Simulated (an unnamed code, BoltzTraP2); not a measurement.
# MgTe: band edges, effective masses and transport, part 2 of 3

Wanted: the gap, valleys, effective masses and constant-relaxation-time transport of MgTe.

unnamed code; DFT LDA, scalar-relativistic, plane waves, PAW.

So far, gap on the ground-state mesh (eV): step 2 (a first look on a coarse mesh) 0.756; step 3 (relaxing cell and atoms, k-mesh 9×9×4, smearing width 0.02 eV) 0.766. The relaxed cell has a = 4.137, c = 6.744 Å (conventional setting).

## Step 4: Tight relaxation

The runs that follow take small differences, which need a base closer to rest than an ordinary relaxation gives.

input.yaml reads:

```yaml
crystal:
  lattice:
    - [4.1365573261, 0.0, 0.0]
    - [-2.0682786631, 3.5823637286, 0.0]
    - [0.0, 0.0, 6.7443504238]
  atoms:
    - { symbol: Mg, position: [0.0, 0.0, 0.5] }
    - { symbol: Mg, position: [0.0, 0.0, 0.0] }
    - { symbol: Te, position: [0.3333333333, 0.6666666667, 0.25] }
    - { symbol: Te, position: [0.6666666667, 0.3333333333, 0.75] }
kpoints:
  mp_grid: { grid: [9, 9, 4] }
hamiltonian:
  xc: lda
scf:
  occupations: { method: fixed }
output:
  forces: true
  stress: true
  eigenvalues: true
  write_density: true
  write_potential: true
  elf: true
  volumetric_format: npy
relax:
  adjacent_minimum: "off"
  f_tol: 0.001
  max_steps: 60
  cell: { stress_tol: 0.01 }
```

Launch:

```sh
$ dft run input.yaml --threads 2 --pin off --max-ram 5120MiB --backend cpu --events-out ev --progress --plain --runs-dir out
```

Numbers of over 12 decimals in the logs are rounded to 6 here.

The log of the run:

```text
[...]
Crystal: 4 atoms, lattice volume = 99.942 Å³
Basis set: ecut = 420 eV, 1943 PW (Γ)
Bands: 32, of which v1, the nominal top of the filled ones, is band 26 counted from 1 (25 counted from 0)
Symmetry: 24 space group operations
[...]
k-points: 36 of 324
[...]
SCF iter   1: F=—  HF=-17461.064735 eV  |F-HF|=—  |Δ(HF+E_count)|=         —  Δρ=5.52e-3  dr2=9.87e-3  ethr=1.77e-3  ⟨swp⟩=4.9  Hψ=4429  notcnv=0  defer=137
[...]
SCF iter   6: F=-17461.054230 eV  HF=-17461.054230 eV  |F-HF|=2.77e-8  |Δ(HF+E_count)|=   1.90e-7  Δρ=4.89e-6  dr2=3.33e-8  ethr=1.92e-10  ⟨swp⟩=16.8  Hψ=10212  notcnv=0
SCF 1 converged in 6 iterations: F = -17461.054230 eV  dr2 = 3.33e-8
[...]
relax step   1: F+E_penalty+E_count = -17461.05423004 eV  Δ(F+E_penalty+E_count) = +0.000e0 eV  max|allowed force component| = 1.518e-18 eV/Å  Δτ_max = 0.0000 Å  P = -0.010 GPa  Ω = 99.942 Å³  (6 SCF iters, dr2 threshold 1.00e-7 eV, accepted)
Crystal: 4 atoms, lattice volume = 99.916 Å³
[...]
SCF iter   4: F=-17461.054236 eV  HF=-17461.054236 eV  |F-HF|=3.64e-12  |Δ(HF+E_count)|=  1.93e-10  Δρ=4.47e-7  dr2=2.12e-10  ethr=3.44e-12  ⟨swp⟩=10.3  Hψ=7555  notcnv=0
SCF 2 converged in 4 iterations: F = -17461.054236 eV  dr2 = 2.12e-10
relax step   2: F+E_penalty+E_count = -17461.05423605 eV  Δ(F+E_penalty+E_count) = -6.012e-6 eV  max|allowed force component| = 8.674e-19 eV/Å  Δτ_max = 0.0000 Å  P = +0.004 GPa  Ω = 99.916 Å³  energy of the carried Pulay correction = +3.996e-6 eV  (4 SCF iters, dr2 threshold 1.79e-9 eV, accepted)
Crystal: 4 atoms, lattice volume = 99.924 Å³
[...]
SCF iter   4: F=-17461.054235 eV  HF=-17461.054235 eV  |F-HF|=7.28e-12  |Δ(HF+E_count)|=  4.00e-11  Δρ=1.36e-7  dr2=2.38e-11  ethr=1.00e-12  ⟨swp⟩=8.9  Hψ=6786  notcnv=0
SCF 3 converged in 4 iterations: F = -17461.054235 eV  dr2 = 2.38e-11
relax step   3: F+E_penalty+E_count = -17461.05423531 eV  Δ(F+E_penalty+E_count) = +7.363e-7 eV  max|allowed force component| = 3.759e-18 eV/Å  Δτ_max = 0.0000 Å  P = -0.000 GPa  Ω = 99.924 Å³  energy of the carried Pulay correction = +2.842e-6 eV  (4 SCF iters, dr2 threshold 3.08e-10 eV, accepted)
[...]
SCF iter   1: F=—  HF=-17461.054233 eV  |F-HF|=—  |Δ(HF+E_count)|=         —  Δρ=9.46e-7  dr2=6.42e-10  ethr=7.89e-8  ⟨swp⟩=3.8  Hψ=7317  notcnv=0  defer=143
eigensolver tolerance schedule: the retry pair's looser diagonalisation over-reported the residual by 63864.80 of it (diagonalisation noise at an unbounded share of the residual, at the tolerance the schedule requests for it); recorded, not acted on — ethr = c·dr2/N_el stays at c = 1.0e-1
[...]
SCF iter   2: F=—  HF=-17461.054232 eV  |F-HF|=—  |Δ(HF+E_count)|=   6.35e-7  Δρ=6.06e-7  dr2=3.88e-10  ethr=1.23e-12  ⟨swp⟩=4.0  Hψ=3510  notcnv=0  defer=141
[...]
SCF iter   7: F=-17461.054232 eV  HF=-17461.054232 eV  |F-HF|=3.64e-12  |Δ(HF+E_count)|=  1.09e-11  Δρ=2.74e-8  dr2=6.13e-13  ethr=1.00e-12  ⟨swp⟩=12.0  Hψ=6951  notcnv=0
SCF 4 converged in 7 iterations: F = -17461.054232 eV  dr2 = 6.13e-13
relax step   4: F+E_penalty+E_count = -17461.05423234 eV  Δ(F+E_penalty+E_count) = +2.974e-6 eV  max|allowed force component| = 4.265e-18 eV/Å  Δτ_max = 0.0000 Å  P = -0.000 GPa  Ω = 99.924 Å³  stress off target by 3.16e-5 GPa  SCF on the basis re-selected at this cell (its energy is not comparable with the rows above)  (7 SCF iters)
[...]
SCF converged after 7 iterations
Free energy (F): -17461.054232 eV
[...]
Internal energy: -17461.054232 eV  (E = F + TS)
E sigma→0 (E₀):  -17461.054232 eV
Fermi energy:    8.119452 eV
[...]
--- Stress (GPa, compression-positive) ---
        0.000015       0.000000      -0.000000
        0.000000       0.000015       0.000000
       -0.000000       0.000000      -0.000032
  P = ⅓ Tr σ = -0.0000 GPa (-0.000 kbar)
--- Band table (eV; the first three rows and the last of 36) ---
  k-point 0: bands = [... 22 lower, 7.4986, 7.9671, 7.9671, 8.1195, 10.1446, 11.0978, 13.2146, 13.4940, ... 2 higher]
  k-point 1: bands = [... 22 lower, 7.5707, 7.5707, 7.9044, 7.9044, 10.8086, 11.1468, 13.2040, 13.2040, ... 2 higher]
  k-point 2: bands = [... 22 lower, 7.7421, 7.7421, 7.7421, 7.7421, 11.1632, 11.1632, 13.1297, 13.1297, ... 2 higher]
  k-point 35: bands = [... 22 lower, 4.2595, 4.2595, 7.3521, 7.3521, 11.5164, 11.5164, 11.5240, 11.5240, ... 2 higher]
--- Relaxed structure (3 steps of the walk, 3 accepted, 1 SCFs on fresh bases) ---
[...]
cell:  # Å, volume = 99.9237 Å³
    - [4.136789, 2.886919256790167e-11, 0]
    - [-2.068394, 3.582564, 0]
    - [0, 0, 6.742348]
  atoms:
    - { symbol: Mg, position: [0, 0, 0.500000] }
    - { symbol: Mg, position: [0, 0, 0] }
    - { symbol: Te, position: [0.333333, 0.666667, 0.250000] }
    - { symbol: Te, position: [0.666667, 0.333333, 0.750000] }
```

It took 13 s on 2 threads of Arm Neoverse V1, shared host; peak memory 0.4 GiB; 26 s of CPU time.

Little changed from the start: no atom moved by 0.005 Å and no cell edge by 0.1 %.

This step gave:

- pressure: -5.04e-7 GPa
- volume per atom: 24.98 Å³
- gap on the ground-state mesh: 0.7644 eV
- direct gap on the ground-state mesh: 2.025 eV

Valence density in the ac plane at fractional y = 0.000, with atoms of Mg within 0.2 Å of it. It is the smooth field of the valence electrons, not physical close to the nuclei.

Values in e/Å³, 22 rows by 14 columns, each cell a mean:
```
17  8  1  0  0  0  0  0  0  0  0  0  3 11
 4  2  0  0  0  0  0  0  0  0  0  0  1  2
 0  0  0  0  0  0  0  0  0  0  0  0  0  0
 0  0  0  0  0  0  0  0  0  0  0  0  0  0
 0  0  0  0  0  0  0  0  0  0  0  0  0  0
 0  0  0  0  0  0  0  0  0  0  0  0  0  0
 0  0  0  0  0  0  0  0  0  0  0  0  0  0
 0  0  0  0  0  0  0  0  0  0  0  0  0  0
 1  1  0  0  0  0  0  0  0  0  0  0  0  1
12  6  1  0  0  0  0  0  0  0  0  0  2  8
26 13  1  0  0  0  0  0  0  0  0  0  4 17
17  8  1  0  0  0  0  0  0  0  0  0  3 11
 4  2  0  0  0  0  0  0  0  0  0  0  1  2
 0  0  0  0  0  0  0  0  0  0  0  0  0  0
 0  0  0  0  0  0  0  0  0  0  0  0  0  0
 0  0  0  0  0  0  0  0  0  0  0  0  0  0
 0  0  0  0  0  0  0  0  0  0  0  0  0  0
 0  0  0  0  0  0  0  0  0  0  0  0  0  0
 0  0  0  0  0  0  0  0  0  0  0  0  0  0
 1  1  0  0  0  0  0  0  0  0  0  0  0  1
12  6  1  0  0  0  0  0  0  0  0  0  2  8
26 13  1  0  0  0  0  0  0  0  0  0  4 17
```
Columns run along a (4.1 Å), rows up along c (6.7 Å). Atoms in or near the plane, at fractional coordinates: Mg at (0.00, 0.50), Mg at (0.00, 0.00).

ELF in the ac plane at fractional y = 0.000, with atoms of Mg within 0.2 Å of it. It is the smooth field of the valence electrons, not physical close to the nuclei.

Ten even steps from '0' (0.05) to '9' (0.67), each cell a mean:
```
45201222220045
53004666653014
00148999987300
01369999998620
12479999998632
12479998999632
11479999998631
00158999997400
31016777774102
55202333331035
25301111110054
45201222220045
53004666653014
00148999987300
01369999998620
12479999999632
12479998999632
11479999998631
00158999997400
31016777774102
55202333331035
25301111110054
```
Columns run along a (4.1 Å), rows up along c (6.7 Å). Atoms in or near the plane, at fractional coordinates: Mg at (0.00, 0.50), Mg at (0.00, 0.00).

Electrostatic potential energy in the ac plane at fractional y = 0.000, with atoms of Mg within 0.2 Å of it. With pseudopotentials it is smooth inside the atoms' cores, unlike the true potential.

Ten even steps from '0' (-58 eV) to '9' (11 eV), each cell a mean:
```
01689999999840
35789999999864
88999999999988
99999999999999
99999999999999
99999999999999
99999999999999
88999999999998
56899999999976
02689999999851
00589999999730
01689999999840
35789999999864
88999999999988
99999999999999
99999999999999
99999999999999
99999999999999
88999999999998
56899999999976
02689999999851
00589999999730
```
Columns run along a (4.1 Å; values clipped at the 3rd and 97th percentile), rows up along c (6.7 Å). Atoms in or near the plane, at fractional coordinates: Mg at (0.00, 0.50), Mg at (0.00, 0.00).

## Step 5: Band mesh and path

Transport needs the bands over the whole zone. They are solved at fixed density on 18×18×10 points, with empty bands.

input.yaml reads:

```yaml
crystal:
  lattice:
    - [4.136788616, 0.0, 0.0]
    - [-2.068394308, 3.5825640315, 0.0]
    - [0.0, 0.0, 6.7423476811]
  atoms:
    - { symbol: Mg, position: [0.0, 0.0, 0.5] }
    - { symbol: Mg, position: [0.0, 0.0, 0.0] }
    - { symbol: Te, position: [0.3333333333, 0.6666666667, 0.25] }
    - { symbol: Te, position: [0.6666666667, 0.3333333333, 0.75] }
kpoints:
  mp_grid: { grid: [9, 9, 4] }
  band_path:
    path:
      - [[0.0, 0.0, 0.0], [0.5, 0.0, 0.0], [0.33333333, 0.33333333, 0.0], [0.0, 0.0, 0.0], [0.0, 0.0, 0.5], [0.5, 0.0, 0.5], [0.33333333, 0.33333333, 0.5], [0.0, 0.0, 0.5]]
      - [[0.5, 0.0, 0.5], [0.5, 0.0, 0.0]]
      - [[0.33333333, 0.33333333, 0.5], [0.33333333, 0.33333333, 0.0]]
    npoints: 8
hamiltonian:
  xc: lda
scf:
  occupations: { method: gaussian, width: 0.01 }
  n_extra_bands: 10
output:
  eigenvalues: true
  boltztrap: { nscf_kmesh: [18, 18, 10] }
checkpoint:
  read: start.run
  write: ck
  compress: false
  write_wavefunctions: false
  write_every: 100000
```

The log of the run:

```text
[...]
Crystal: 4 atoms, lattice volume = 99.924 Å³
Basis set: ecut = 420 eV, 1943 PW (Γ)
Bands: 36, of which v1, the nominal top of the filled ones, is band 26 counted from 1 (25 counted from 0)
Symmetry: 24 space group operations
[...]
k-points: 36 of 324
[...]
SCF iter   3: F=-17461.054232 eV  HF=-17461.054232 eV  |F-HF|=2.33e-10  |Δ(HF+E_count)|=  2.66e-10  Δρ=3.47e-7  dr2=1.71e-10  ethr=1.02e-12  ⟨swp⟩=1.0  Hψ=3390  notcnv=0
SCF 1 converged in 3 iterations: F = -17461.054232 eV  dr2 = 1.71e-10
[...]
NSCF: frozen V_eff on 75 k-points
[...]
SCF converged after 3 iterations
Free energy (F): -17461.054232 eV
[...]
Internal energy: -17461.054232 eV  (E = F + TS)
E sigma→0 (E₀):  -17461.054232 eV
Fermi energy:    8.501622 eV
[...]
--- Band table (eV; the first three rows and the last of 36) ---
  k-point 0: bands = [... 22 lower, 7.4986, 7.9671, 7.9671, 8.1195, 10.1446, 11.0978, 13.2146, 13.4940, ... 6 higher]
  k-point 1: bands = [... 22 lower, 7.5707, 7.5707, 7.9044, 7.9044, 10.8086, 11.1468, 13.2040, 13.2040, ... 6 higher]
  k-point 2: bands = [... 22 lower, 7.7421, 7.7421, 7.7421, 7.7421, 11.1632, 11.1632, 13.1297, 13.1297, ... 6 higher]
  k-point 35: bands = [... 22 lower, 4.2595, 4.2595, 7.3521, 7.3521, 11.5164, 11.5164, 11.5240, 11.5240, ... 6 higher]
```

It took 20 s on 2 threads; peak memory 0.57 GiB.

The electronic bands at the labelled points (eV, zero at the Fermi level of the run; v1 is the highest filled band, c1 the lowest empty one):

```tsv
point	v4	v3	v2	v1	c1	c2	c3	c4
Γ	-1.00	-0.54	-0.54	-0.38	1.64	2.60	4.71	4.99
halfway	-2.74	-1.87	-0.89	-0.68	2.64	3.11	3.26	4.65
M	-3.48	-2.44	-2.39	-1.01	1.79	2.07	2.90	4.04
halfway	-3.28	-3.07	-2.41	-2.05	1.10	3.26	4.39	4.83
K	-3.41	-3.35	-2.72	-2.72	0.38	5.53	5.82	5.82
halfway	-3.40	-1.83	-1.46	-1.04	2.48	3.62	4.33	4.41
Γ	-1.00	-0.54	-0.54	-0.38	1.64	2.60	4.71	4.99
halfway	-0.93	-0.93	-0.60	-0.60	2.31	2.65	4.70	4.70
A	-0.76	-0.76	-0.76	-0.76	2.66	2.66	4.63	4.63
halfway	-2.23	-2.23	-1.37	-1.37	2.47	2.47	4.68	4.68
L	-1.98	-1.98	-1.82	-1.82	1.71	1.71	3.17	3.17
halfway	-3.20	-3.20	-1.33	-1.33	2.24	2.24	4.14	4.14
H	-4.24	-4.24	-1.15	-1.15	3.02	3.02	3.02	3.02
halfway	-2.47	-2.47	-1.62	-1.62	3.01	3.01	4.65	4.65
A	-0.76	-0.76	-0.76	-0.76	2.66	2.66	4.63	4.63
jump to L	-1.98	-1.98	-1.82	-1.82	1.71	1.71	3.17	3.17
halfway	-2.95	-2.24	-1.85	-1.29	1.23	2.04	3.79	4.09
M	-3.48	-2.44	-2.39	-1.01	1.79	2.07	2.90	4.04
jump to H	-4.24	-4.24	-1.15	-1.15	3.02	3.02	3.02	3.02
halfway	-3.96	-3.79	-1.85	-1.85	1.20	4.07	4.07	5.15
K	-3.41	-3.35	-2.72	-2.72	0.38	5.53	5.82	5.82
```

The path shows an indirect gap of 0.76 eV (valence top at Γ, conduction bottom at K). The least direct gap is 2.02 eV.

## Step 6: Search between mesh points

An extremum need not lie on a mesh point. Small steps around each candidate give slope and curvature, and a Newton step moves towards the true extremum.

input.yaml, the sections that differ from step 5:

```yaml
kpoints:
  mp_grid: { grid: [9, 9, 4] }
output:
  eigenvalues: true
  eigenstates:
    kpoints:
      - [0.0, -0.5, 0.3]
      - [0.030677657, -0.515338829, 0.3]
      - [0.0, -0.47343237, 0.3]
      - [0.0, -0.5, 0.35]
      - [0.021692379, -0.492060038, 0.3]
      - [0.021692379, -0.529632341, 0.3]
      - [0.021692379, -0.51084619, 0.335355339]
      - [0.021692379, -0.51084619, 0.264644661]
      - [0.0, -0.481213848, 0.335355339]
      - [0.0, -0.481213848, 0.264644661]
      - [-0.030677657, -0.484661171, 0.3]
      - [0.0, -0.52656763, 0.3]
      - [0.0, -0.5, 0.25]
      - [-0.021692379, -0.507939962, 0.3]
      - [-0.021692379, -0.470367659, 0.3]
      - [-0.021692379, -0.48915381, 0.264644661]
      - [-0.021692379, -0.48915381, 0.335355339]
      - [0.0, -0.518786152, 0.264644661]
      - [0.0, -0.518786152, 0.335355339]
# crystal, hamiltonian, scf, checkpoint: as in step 5
```

The log of the run:

```text
[...]
Crystal: 4 atoms, lattice volume = 99.924 Å³
Basis set: ecut = 420 eV, 1943 PW (Γ)
Bands: 36, of which v1, the nominal top of the filled ones, is band 26 counted from 1 (25 counted from 0)
Symmetry: 24 space group operations
[...]
k-points: 36 of 324
[...]
SCF iter   3: F=-17461.054232 eV  HF=-17461.054232 eV  |F-HF|=2.33e-10  |Δ(HF+E_count)|=  2.66e-10  Δρ=3.47e-7  dr2=1.71e-10  ethr=1.02e-12  ⟨swp⟩=1.0  Hψ=3390  notcnv=0
SCF 1 converged in 3 iterations: F = -17461.054232 eV  dr2 = 1.71e-10
[...]
SCF converged after 3 iterations
Free energy (F): -17461.054232 eV
[...]
Internal energy: -17461.054232 eV  (E = F + TS)
E sigma→0 (E₀):  -17461.054232 eV
Fermi energy:    8.501622 eV
[...]
--- Band table (eV; the first three rows and the last of 36) ---
  k-point 0: bands = [... 22 lower, 7.4986, 7.9671, 7.9671, 8.1195, 10.1446, 11.0978, 13.2146, 13.4940, ... 6 higher]
  k-point 1: bands = [... 22 lower, 7.5707, 7.5707, 7.9044, 7.9044, 10.8086, 11.1468, 13.2040, 13.2040, ... 6 higher]
  k-point 2: bands = [... 22 lower, 7.7421, 7.7421, 7.7421, 7.7421, 11.1632, 11.1632, 13.1297, 13.1297, ... 6 higher]
  k-point 35: bands = [... 22 lower, 4.2595, 4.2595, 7.3521, 7.3521, 11.5164, 11.5164, 11.5240, 11.5240, ... 6 higher]
```

Elapsed: 4.4 s, on 2 threads; peak memory 0.38 GiB.

## Step 7: Locating the extrema

input.yaml, the sections that differ from step 6:

```yaml
output:
  eigenvalues: true
  eigenstates:
    kpoints:
      - [0.0, -0.5, 0.319284499]
      - [0.010225886, -0.505112943, 0.319284499]
      - [0.0, -0.491144123, 0.319284499]
      - [0.0, -0.5, 0.335951166]
      - [0.007230793, -0.497353346, 0.319284499]
      - [0.007230793, -0.509877447, 0.319284499]
      - [0.007230793, -0.503615397, 0.331069612]
      - [0.007230793, -0.503615397, 0.307499386]
      - [0.0, -0.493737949, 0.331069612]
      - [0.0, -0.493737949, 0.307499386]
      - [-0.010225886, -0.494887057, 0.319284499]
      - [0.0, -0.508855877, 0.319284499]
      - [0.0, -0.5, 0.302617832]
      - [-0.007230793, -0.502646654, 0.319284499]
      - [-0.007230793, -0.490122553, 0.319284499]
      - [-0.007230793, -0.496384603, 0.307499386]
      - [-0.007230793, -0.496384603, 0.331069612]
      - [0.0, -0.506262051, 0.307499386]
      - [0.0, -0.506262051, 0.331069612]
# crystal, kpoints, hamiltonian, scf, checkpoint: as in step 6
```

The log of the run:

```text
[...]
Crystal: 4 atoms, lattice volume = 99.924 Å³
Basis set: ecut = 420 eV, 1943 PW (Γ)
Bands: 36, of which v1, the nominal top of the filled ones, is band 26 counted from 1 (25 counted from 0)
Symmetry: 24 space group operations
[...]
k-points: 36 of 324
[...]
--- Band table (eV; the first three rows and the last of 36) ---
  k-point 0: bands = [... 22 lower, 7.4986, 7.9671, 7.9671, 8.1195, 10.1446, 11.0978, 13.2146, 13.4940, ... 6 higher]
  k-point 1: bands = [... 22 lower, 7.5707, 7.5707, 7.9044, 7.9044, 10.8086, 11.1468, 13.2040, 13.2040, ... 6 higher]
  k-point 2: bands = [... 22 lower, 7.7421, 7.7421, 7.7421, 7.7421, 11.1632, 11.1632, 13.1297, 13.1297, ... 6 higher]
  k-point 35: bands = [... 22 lower, 4.2595, 4.2595, 7.3521, 7.3521, 11.5164, 11.5164, 11.5240, 11.5240, ... 6 higher]
[key lines of the parts left out:]
SCF converged after 3 iterations
Free energy (F): -17461.054232 eV
Fermi energy:    8.501622 eV
```

The job ended after 4.5 s (2 threads; peak memory 0.38 GiB).

## Step 8: Curvature at the band edges

The curvature is taken from levels at small steps around each extremum, in 13 directions and at two step lengths.

input.yaml, the sections that differ from step 7:

```yaml
output:
  eigenvalues: true
  eigenstates:
    kpoints:
      - [0.333333333, 0.333333333, 0.0]
      - [0.338600456, 0.330699772, 0.0]
      - [0.333333333, 0.337894796, 0.0]
      - [0.333333333, 0.333333333, 0.008584624]
      - [0.337057752, 0.334696565, 0.0]
      - [0.337057752, 0.328245683, 0.0]
      - [0.337057752, 0.331471124, 0.006070246]
      - [0.337057752, 0.331471124, -0.006070246]
      [... 151 more points cut here ...]
# crystal, kpoints, hamiltonian, scf, checkpoint: as in step 7
```

The log of the run:

```text
[...]
Crystal: 4 atoms, lattice volume = 99.924 Å³
Basis set: ecut = 420 eV, 1943 PW (Γ)
Bands: 36, of which v1, the nominal top of the filled ones, is band 26 counted from 1 (25 counted from 0)
Symmetry: 24 space group operations
[...]
k-points: 36 of 324
[...]
SCF iter   3: F=-17461.054232 eV  HF=-17461.054232 eV  |F-HF|=2.33e-10  |Δ(HF+E_count)|=  2.66e-10  Δρ=3.47e-7  dr2=1.71e-10  ethr=1.02e-12  ⟨swp⟩=1.0  Hψ=3390  notcnv=0
SCF 1 converged in 3 iterations: F = -17461.054232 eV  dr2 = 1.71e-10
[...]
SCF converged after 3 iterations
Free energy (F): -17461.054232 eV
[...]
Internal energy: -17461.054232 eV  (E = F + TS)
E sigma→0 (E₀):  -17461.054232 eV
Fermi energy:    8.501622 eV
[...]
--- Band table (eV; the first three rows and the last of 36) ---
  k-point 0: bands = [... 22 lower, 7.4986, 7.9671, 7.9671, 8.1195, 10.1446, 11.0978, 13.2146, 13.4940, ... 6 higher]
  k-point 1: bands = [... 22 lower, 7.5707, 7.5707, 7.9044, 7.9044, 10.8086, 11.1468, 13.2040, 13.2040, ... 6 higher]
  k-point 2: bands = [... 22 lower, 7.7421, 7.7421, 7.7421, 7.7421, 11.1632, 11.1632, 13.1297, 13.1297, ... 6 higher]
  k-point 35: bands = [... 22 lower, 4.2595, 4.2595, 7.3521, 7.3521, 11.5164, 11.5164, 11.5240, 11.5240, ... 6 higher]
```

It took 13 s on 2 threads; peak memory 0.49 GiB.

This step gave:

- gap: 0.7644 eV
- least direct gap at the extrema: 2.025 eV

Principal masses from central differences at 0.008 and 0.03 1/Å; none where several bands meet, where no mass tensor could be fitted or where the gap at the point is too small for a parabola. Band extrema:

```tsv
band	point	k1	k2	k3	valleys in the zone	degeneracy	E - E_VBM (eV)	direct gap there (eV)	m1 (m_e)	m2 (m_e)	m3 (m_e)	DOS mass of one valley (m_e)	conductivity mass (m_e)	non-parabolicity (1/eV)
conduction	K	0.3333	0.3333	0	2	1	0.7644	3.105	0.224	0.317	0.317	0.282	0.279	-
conduction	(0,-0.5,0.32)	0	-0.5	0.3195	6	1	1.531	2.583	0.175	0.227	0.669	0.299	0.258	-
valence	Γ	0	0	0	1	1	0	2.025	0.102	2.09	2.09	0.765	0.28	4
```

Cartesian directions of the cell. Directional masses, by row:

```tsv
band	point	branch from the edge	offset from the edge (eV)	m along 100 (m_e)	m along 010 (m_e)	m along 001 (m_e)	m along 110 (m_e)	m along 101 (m_e)	m along 011 (m_e)	m along 111 (m_e)
conduction	K	1	0	0.317	0.317	0.224	0.317	0.263	0.263	0.279
conduction	(0,-0.5,0.32)	1	0	0.227	0.669	0.175	0.339	0.198	0.278	0.258
valence	Γ	1	0	2.06	2.06	0.102	2.06	0.195	0.195	0.28
```

The refined gap is 0.764 eV, within a few meV of the value on the ground-state mesh. Spin–orbit coupling is left out, and with these heavy atoms it can move the edges and change the masses.

(Part 2 of 3 ends here.)

[Launcher and loader lines and one remark on files are left out of these logs.]

[Logs are printed without paths, hosts, clocks, repeated set-up lines and the standing remarks that a program may print on its own settings, such as how far it seeks lower states.]

[Hosts, paths, dates, database ids (printed as entryN), source tags and the programs' standing remarks are cut or masked in the printed files.]
